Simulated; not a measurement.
Entries from a set of simulations; values are calculated unless marked as measured.

## TaAgO3 (Pm-3m): Hubbard U and Hund's J by constrained RPA

It takes space group Pm-3m (No. 221, cubic). The conventional cell has a = 3.999 Å, b = 3.999 Å, c = 3.999 Å, α = 90.00°, β = 90.00°, γ = 90.00°. Nearest to Ta lie 6 O at 2.00 Å. Nearest to Ag lie 12 O at 2.83 Å. Nearest to O lie 2 Ta at 2.00 Å. Farther neighbours and most contacts between anions are not listed.

| Property | Result |
| --- | --- |
| method | DFT, LDA, plane waves, PAW (and 1 further level or step) |
| program | unnamed code |
| settings of one run | cutoff 420 eV, 6×6×6 k-mesh, smearing width 0.08 eV, default PAW, coordination {"Ta": "octahedral", "Ag": "other"}, magnetic state non-magnetic by constraint |
| cost | 2 runs, 3.3 min in all on 4 threads of Arm Neoverse V1, shared host (the runs of this entry) |
| notes | The cell and positions are those that the Materials Project relaxed with its own functionals (PBE, PBE+U or r2SCAN), kept fixed. Limits: no spin-orbit coupling. Spin-orbit coupling, which is strong for atoms this heavy, is left out. |
| Ag d + anion p | U 6.23 eV, U′ 5.13 eV, J 0.55 eV, bare V 18.8 eV |
| method | constrained RPA on non-magnetic LDA, 4×4×4 mesh, static; search for lower states off |

For Ag d + anion p, screening cuts the on-site interaction from 18.77 eV to 6.23 eV (33 %), while J goes only from 0.72 eV to 0.55 eV: the monopole is screened far more than the multipoles. U − 2J differs from U′ by −0.001 eV, so the Kanamori relation holds well.

[Runs of the session that timed out or met a known fault of the program may be left out.]

[Hosts, paths, dates, database ids (printed as entryN), source tags and the programs' standing remarks are cut or masked in the printed files.]
